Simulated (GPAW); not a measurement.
# KF (Carobbiite): optical spectrum from first principles

Aim: the dielectric function of KF (Carobbiite), and the optical constants that follow from it.

Main program and level: GPAW 26.7.0; DFT, PBE, plane-wave PAW (GPAW data sets), scalar-relativistic, RPA, optical limit.

### Step 1. Starting point

The structure is cubic, space group Fm-3m (No. 225). The conventional cell has a = 5.344 Å, b = 5.344 Å, c = 5.344 Å, α = 90.00°, β = 90.00°, γ = 90.00°. Nearest to K lie 6 F at 2.67 Å. Nearest to F lie 6 K at 2.67 Å. Farther neighbours and most contacts between anions are not listed.

### Step 2. Ground state

The self-consistent density comes first; it also tells whether there is a gap, which decides the occupations and the need for a Drude term.

This step: DFT, PBE, plane-wave PAW (GPAW data sets), scalar-relativistic, ground state (GPAW 26.7.0).

gs.py

```python
from ase import Atoms
from ase.dft.bandgap import bandgap
from gpaw import GPAW, PW, FermiDirac

atoms = Atoms(['K', 'F'],
              cell=[[0.000000000000, 2.671850000000, 2.671850000000],
                    [2.671850000000, 0.000000000000, 2.671850000000],
                    [2.671850000000, 2.671850000000, 0.000000000000]],
              scaled_positions=[[0.000000000000, 0.000000000000, 0.000000000000],
                                [0.500000000000, 0.500000000000, 0.500000000000]],
              pbc=[True, True, True])
atoms.calc = GPAW(mode=PW(500), xc='PBE', kpts={'size': (7, 7, 7), 'gamma': True},
                  occupations=FermiDirac(0.05), maxiter=150, txt='gs.txt')
print('energy (eV)', atoms.get_potential_energy())
print('Fermi level (eV)', atoms.calc.get_fermi_level())
print('valence electrons', atoms.calc.get_number_of_electrons())
print('gap (eV)', bandgap(atoms.calc, output=None)[0])
print('direct gap (eV)', bandgap(atoms.calc, direct=True, output=None)[0])
atoms.calc.write('gs.gpw')
```

Command:

```bash
> OMP_NUM_THREADS=1 python gs.py
```

Numbers of over 12 decimals in the logs are rounded to 6 here.

Log:

```text
__  _  _
 | _ |_)|_||  |
 |__||  | ||/\| - 26.7.0

Versions:
  Python: 3.12.14
  ASE:    3.29.0
  Numpy:  2.5.5
  Scipy:  1.18.1
  Libxc:  7.0.0

Input parameters:
  mode=PW(ecut=500.0),
  kpts=MonkhorstPack(size=(7, 7, 7), gamma=True),
  maxiter=150,
  occupations=Occupations(name='fermi-dirac', width=0.05, fixmagmom=False),
  xc=XC(name='PBE')

Diagonalizing LCAO Hamiltonian
Converting LCAO to pw mode

               F

       K

Atoms  # Å, Bohr magnetons
|   | symbol |        x |        y |        z |    initial magnetic moments |
| 0 |      K | 0.000000 | 0.000000 | 0.000000 | ( 0.0000,  0.0000,  0.0000) |
| 1 |      F | 2.671850 | 2.671850 | 2.671850 | ( 0.0000,  0.0000,  0.0000) |

Unit cell  # Å
| periodic |        x |        y |        z |  lengths |    angles |
|      yes | 0.000000 | 2.671850 | 2.671850 | 3.778567 | 60.000000 |
|      yes | 2.671850 | 0.000000 | 2.671850 | 3.778567 | 60.000000 |
|      yes | 2.671850 | 2.671850 | 0.000000 | 3.778567 | 60.000000 |

Number of symmetries: 48
Symmetry operations  # r_c * U_cc + t_c -> r_c
|    | kind |            matrix            |
|  0 |  σ   |  1, 0, 0,  1, 0,-1,  1,-1, 0 |
|  1 |  C2  |  1, 0, 0,  1,-1, 0,  1, 0,-1 |
|  2 |  E   |  1, 0, 0,  0, 1, 0,  0, 0, 1 |
|  3 |  σ   |  1, 0, 0,  0, 0, 1,  0, 1, 0 |
|  4 |  C4  |  1, 0,-1,  1, 0, 0,  1,-1, 0 |
|  5 |  S6  |  1, 0,-1,  1,-1, 0,  1, 0, 0 |
|  6 |  σ   |  1, 0,-1,  0, 1,-1,  0, 0,-1 |
|  7 |  C3  |  1, 0,-1,  0, 0,-1,  0, 1,-1 |
|  8 |  S6  |  1,-1, 0,  1, 0, 0,  1, 0,-1 |
|  9 |  C4  |  1,-1, 0,  1, 0,-1,  1, 0, 0 |
| 10 |  C3  |  1,-1, 0,  0,-1, 1,  0,-1, 0 |
| 11 |  σ   |  1,-1, 0,  0,-1, 0,  0,-1, 1 |
| 12 |  σ   |  0, 1, 0,  1, 0, 0,  0, 0, 1 |
| 13 |  C4  |  0, 1, 0,  0, 1,-1, -1, 1, 0 |
| 14 |  C3  |  0, 1, 0,  0, 0, 1,  1, 0, 0 |
| 15 |  S6  |  0, 1, 0, -1, 1, 0,  0, 1,-1 |
| 16 |  C2  |  0, 1,-1,  1, 0,-1,  0, 0,-1 |
| 17 |  σ   |  0, 1,-1,  0, 1, 0, -1, 1, 0 |
| 18 |  S4  |  0, 1,-1,  0, 0,-1,  1, 0,-1 |
| 19 |  C4  |  0, 1,-1, -1, 1, 0,  0, 1, 0 |
| 20 |  C3  |  0, 0, 1,  1, 0, 0,  0, 1, 0 |
| 21 |  σ   |  0, 0, 1,  0, 1, 0,  1, 0, 0 |
| 22 |  S6  |  0, 0, 1,  0,-1, 1, -1, 0, 1 |
| 23 |  C4  |  0, 0, 1, -1, 0, 1,  0,-1, 1 |
| 24 |  S4  |  0, 0,-1,  1, 0,-1,  0, 1,-1 |
| 25 |  C3  |  0, 0,-1,  0, 1,-1,  1, 0,-1 |
| 26 |  C2  |  0, 0,-1,  0,-1, 0, -1, 0, 0 |
| 27 |  S6  |  0, 0,-1, -1, 0, 0,  0,-1, 0 |
| 28 |  S4  |  0,-1, 1,  1,-1, 0,  0,-1, 0 |
| 29 |  C4  |  0,-1, 1,  0, 0, 1, -1, 0, 1 |
| 30 |  C2  |  0,-1, 1,  0,-1, 0,  1,-1, 0 |
| 31 |  σ   |  0,-1, 1, -1, 0, 1,  0, 0, 1 |
| 32 |  C3  |  0,-1, 0,  1,-1, 0,  0,-1, 1 |
| 33 |  S6  |  0,-1, 0,  0, 0,-1, -1, 0, 0 |
| 34 |  S4  |  0,-1, 0,  0,-1, 1,  1,-1, 0 |
| 35 |  C2  |  0,-1, 0, -1, 0, 0,  0, 0,-1 |
| 36 |  C2  | -1, 1, 0,  0, 1, 0,  0, 1,-1 |
| 37 |  S6  | -1, 1, 0,  0, 1,-1,  0, 1, 0 |
| 38 |  S4  | -1, 1, 0, -1, 0, 1, -1, 0, 0 |
| 39 |  C3  | -1, 1, 0, -1, 0, 0, -1, 0, 1 |
| 40 |  S6  | -1, 0, 1,  0, 0, 1,  0,-1, 1 |
| 41 |  C2  | -1, 0, 1,  0,-1, 1,  0, 0, 1 |
| 42 |  C3  | -1, 0, 1, -1, 1, 0, -1, 0, 0 |
| 43 |  S4  | -1, 0, 1, -1, 0, 0, -1, 1, 0 |
| 44 |  C2  | -1, 0, 0,  0, 0,-1,  0,-1, 0 |
| 45 |  i   | -1, 0, 0,  0,-1, 0,  0, 0,-1 |
| 46 |  σ   | -1, 0, 0, -1, 1, 0, -1, 0, 1 |
| 47 |  C2  | -1, 0, 0, -1, 0, 1, -1, 1, 0 |

BZ-sampling:
  Number of BZ points: 343
  Number of IBZ points: 20

  Monkhorst-Pack size: [7, 7, 7]
  Monkhorst-Pack shift: [0, 0, 0]

K-points  # in reciprocal-cell coordinates
|     |                                coordinates |     weight |
|   0 | (  0.00000000,   0.00000000,   0.00000000) | 0.00291545 |
|   1 | (  0.14285714,   0.14285714,   0.00000000) | 0.01749271 |
|   2 | (  0.14285714,   0.14285714,   0.14285714) | 0.02332362 |
|   3 | (  0.28571429,   0.14285714,   0.14285714) | 0.03498542 |
|   4 | (  0.28571429,   0.28571429,   0.00000000) | 0.01749271 |
|   5 | (  0.28571429,   0.28571429,   0.14285714) | 0.06997085 |
|   6 | (  0.28571429,   0.28571429,   0.28571429) | 0.02332362 |
|   7 | (  0.42857143,  -0.28571429,  -0.28571429) | 0.03498542 |
|   8 | (  0.42857143,   0.28571429,  -0.42857143) | 0.13994169 |
|   9 | (  0.42857143,   0.28571429,  -0.28571429) | 0.06997085 |
| ... |                                            |            |
|  19 | (  0.42857143,   0.42857143,   0.42857143) | 0.02332362 |

Plane wave coefficients: 984
Cutoff: 500.0 eV

Spin-components: 1 (collinear spins)
Bands:           9
Projectors:      10
Spin-degeneracy: 2
Datatype:        complex128

Parallelization:
  kpt:    1
  domain: 1
  band:   1

Density:
  Valence electrons: 16.0
  Components: 1
  Grid points: [20 20 20]
  Charge: 0.0  # |e|

Potential:
  Grid points: [20 20 20]

species:
  K:
    name:    Potassium
    id:
    Z:       19.0
    valence: 9
    core:    10
    charge:  0.0  # [|e|]
    compensation charges:
      type: gauss
      rc: 0.35  # [Å]
      lmax: 2
    cutoffs:
      filter: 1.91  # [Å]
      core: 1.27  # [Å]
    projectors
    | kind |    occ | energy [eV] | rcut [Å] |
    |   3s |  2.000 |     -35.338 |    1.122 |
    |   4s |  1.000 |      -2.319 |    1.122 |
    |   3p |  6.000 |     -18.813 |    1.106 |
    |    p |        |       8.398 |    1.106 |
    |    d |        |       0.000 |    0.937 |

    Using partial waves for K as LCAO basis

  F:
    name:    Fluorine
    id:
    Z:       9.0
    valence: 7
    core:    2
    charge:  0.0  # [|e|]
    compensation charges:
      type: gauss
      rc: 0.20  # [Å]
      lmax: 2
    cutoffs:
      filter: 1.14  # [Å]
      core: 0.74  # [Å]
    projectors
    | kind |    occ | energy [eV] | rcut [Å] |
    |   2s |  2.000 |     -29.898 |    0.635 |
    |   2p |  5.000 |     -11.110 |    0.635 |
    |    s |        |      -2.687 |    0.635 |
    |    p |        |      16.102 |    0.635 |
    |    d |        |       0.000 |    0.635 |

    Using partial waves for F as LCAO basis

Reference energy: -19096.334004  # eV

eigensolver:
  PPCG
  Converge bands: occupied
  niter=2

density mixing:
  MSR1-Mixer
  Pratt-step length: 0.05
  Maximum mixing coefficient: 0.75
  Old densities: 10
  SVD Regularization: 0.005
  Good broyden scale: 1.0
  Trust region scale: 1.0
  Backstep threshold: 4.0
  History deletion threshold: 6.0
  Fourier metric: weight=20.0, sigma=0.015

occupation numbers:
  Fermi-Dirac:
    width: 0.0500  # eV

poisson solver:
  ecut: 4000.0  # eV

xc functional:
  name: PBE with 2 nearest neighbor stencil

convergence criteria:
- Maximum [total energy] change in last 3 cyles: 0.0005 eV / valence electron
- Maximum integral of absolute [dens]ity change: 0.0001 electrons / valence electron
- Maximum integral of absolute [eigenst]ate change: 4e-08 eV^2 / valence electron
maximum number of iterations: 150

SCF iterations
|iter     |      energy | eigst |  dens |
|iter:   1||   -9.003471 | -0.20 |       |
|iter:   2||   -8.827611 | -1.80 | -1.17 |
|iter:   3||   -8.305999 | -0.49 | -1.21 |
|iter:   4||   -8.306303 | -2.12 | -1.53 |
|iter:   5||   -8.312085c| -2.78 | -1.81 |
|iter:   6||   -8.312912c| -4.13 | -2.44 |
|iter:   7||   -8.312961c| -5.03 | -3.16 |
|iter:   8||   -8.312970c| -6.43 | -3.65 |
|iter:   9||   -8.312970c| -7.77c| -4.81c|

Converged in 9 steps
SCF loop duration: 2.281 s (0.253 s/step)
Energy contributions relative to reference atoms: (reference = -19096.334004)

Energy contributions:
  Kinetic:           6.105688
  Coulomb:          -4.639334
  Zero:             -0.427997
  External:          0.000000
  Xc:               -9.351327
  Entropy:          -0.000000
  Spinorbit:         0.000000
  ----------------------------
  Free energy:      -8.312970
  Extrapolated:     -8.312970

dipole moment: (-19.464369, -19.464369, -19.464369)  # |e|*Ang

Fermi level: 1.446
Eigenvalues  # (at kpt = [0.000, 0.000, 0.000])
| band index |      eig [eV] | occ [0-2] |
|          0 |       -26.448 |     2.000 |
|          1 |       -19.028 |     2.000 |
|          2 |        -9.732 |     2.000 |
|          3 |        -9.732 |     2.000 |
|          4 |        -9.732 |     2.000 |
|          5 |        -0.350 |     2.000 |
|          6 |        -0.349 |     2.000 |
|          7 |        -0.349 |     2.000 |
|          8 |         5.827 |     0.000 |

Gap: 6.176 eV
Transition (v -> c):
  (s=0, k=0, n=7, [0.00, 0.00, 0.00]) -> (s=0, k=0, n=8, [0.00, 0.00, 0.00])
No difference between direct/indirect transitions

--- standard output ---
energy (eV) -8.312970
Fermi level (eV) 1.445678
valence electrons 16.0
gap (eV) 6.175882
direct gap (eV) 6.175882
```

Wall time 3.5 s (1 thread of Arm Neoverse V2, shared host); peak memory 0.13 GiB.

Read-outs, printed or worked out from the files:

```
energy                 : -8.313 eV
Fermi energy           : 1.446 eV
gap on the k-mesh      : 6.176 eV
direct gap on the mesh : 6.176 eV
electrons              : 16
```

There is a gap, 6.18 eV on this mesh (points off the mesh can give less), so no carriers' term is needed.

### Step 3. Bands for the response

The response needs many more empty bands than the density does.

This step: DFT, PBE, plane-wave PAW (GPAW data sets), scalar-relativistic, bands at fixed density (GPAW 26.7.0).

nscf.py

```python
from ase.dft.bandgap import bandgap
from gpaw import GPAW, FermiDirac

calc = GPAW('gs.gpw').fixed_density(kpts={'size': (11, 11, 11), 'gamma': True}, nbands=44, convergence={'bands': 38},
                                    occupations=FermiDirac(0.001), txt='nscf.txt')
print('gap (eV)', bandgap(calc, output=None)[0])
print('direct gap (eV)', bandgap(calc, direct=True, output=None)[0])
print('top band over the Fermi level (eV)', min(calc.get_eigenvalues(kpt=k)[37] for k in range(len(calc.get_ibz_k_points()))) - calc.get_fermi_level())
calc.write('full.gpw', mode='all')
```

Command:

```bash
> OMP_NUM_THREADS=1 python nscf.py
```

Log:

```text
Diagonalizing LCAO Hamiltonian
Converting LCAO to pw mode
convergence criteria:
- Maximum integral of absolute [eigenst]ate change: 4e-08 eV^2 / valence electron
maximum number of iterations: 150

SCF iterations
|iter     |      energy | eigst |  dens |
|iter:   1||             | +3.77 |       |
|iter:   2||             | +2.41 |       |
|iter:   3||             | +1.32 |       |
|iter:   4||             | +0.11 |       |
|iter:   5||             | -0.92 |       |
|iter:   6||             | -1.88 |       |
|iter:   7||             | -2.69 |       |
|iter:   8||             | -3.41 |       |
|iter:   9||             | -3.99 |       |
|iter:  10||             | -4.47 |       |
|iter:  11||             | -4.90 |       |
|iter:  12||             | -5.35 |       |
|iter:  13||             | -5.83 |       |
|iter:  14||             | -6.39 |       |
|iter:  15||             | -7.13 |       |
|iter:  16||             | -7.76c|       |
SCF steps: 16
  __  _  _
 | _ |_)|_||  |
 |__||  | ||/\| - 26.7.0

Versions:
  Python: 3.12.14
  ASE:    3.29.0
  Numpy:  2.5.5
  Scipy:  1.18.1
  Libxc:  7.0.0

Input parameters:
  mode=PW(ecut=500.0),
  convergence={'bands': 38},
  gpts=array([20, 20, 20]),
  kpts=MonkhorstPack(size=(11, 11, 11), gamma=True),
  maxiter=150,
  nbands=44,
  occupations=Occupations(name='fermi-dirac', width=0.001, fixmagmom=False),
  parallel={},
  xc=XC(name='PBE')

--- standard output ---
gap (eV) 6.175882
direct gap (eV) 6.175882
top band over the Fermi level (eV) 43.735208
```

The job ended after 43 s (1 thread; peak memory 0.18 GiB).

(Continued in part 2 of 2.)

[Machine, clock and banner lines and Python warnings are left out of the logs.]

[Logs are printed without paths, hosts, clocks, repeated set-up lines and the standing remarks that a program may print on its own settings, such as how far it seeks lower states.]

[Hosts, paths, dates, database ids (printed as entryN), source tags and the programs' standing remarks are cut or masked in the printed files.]
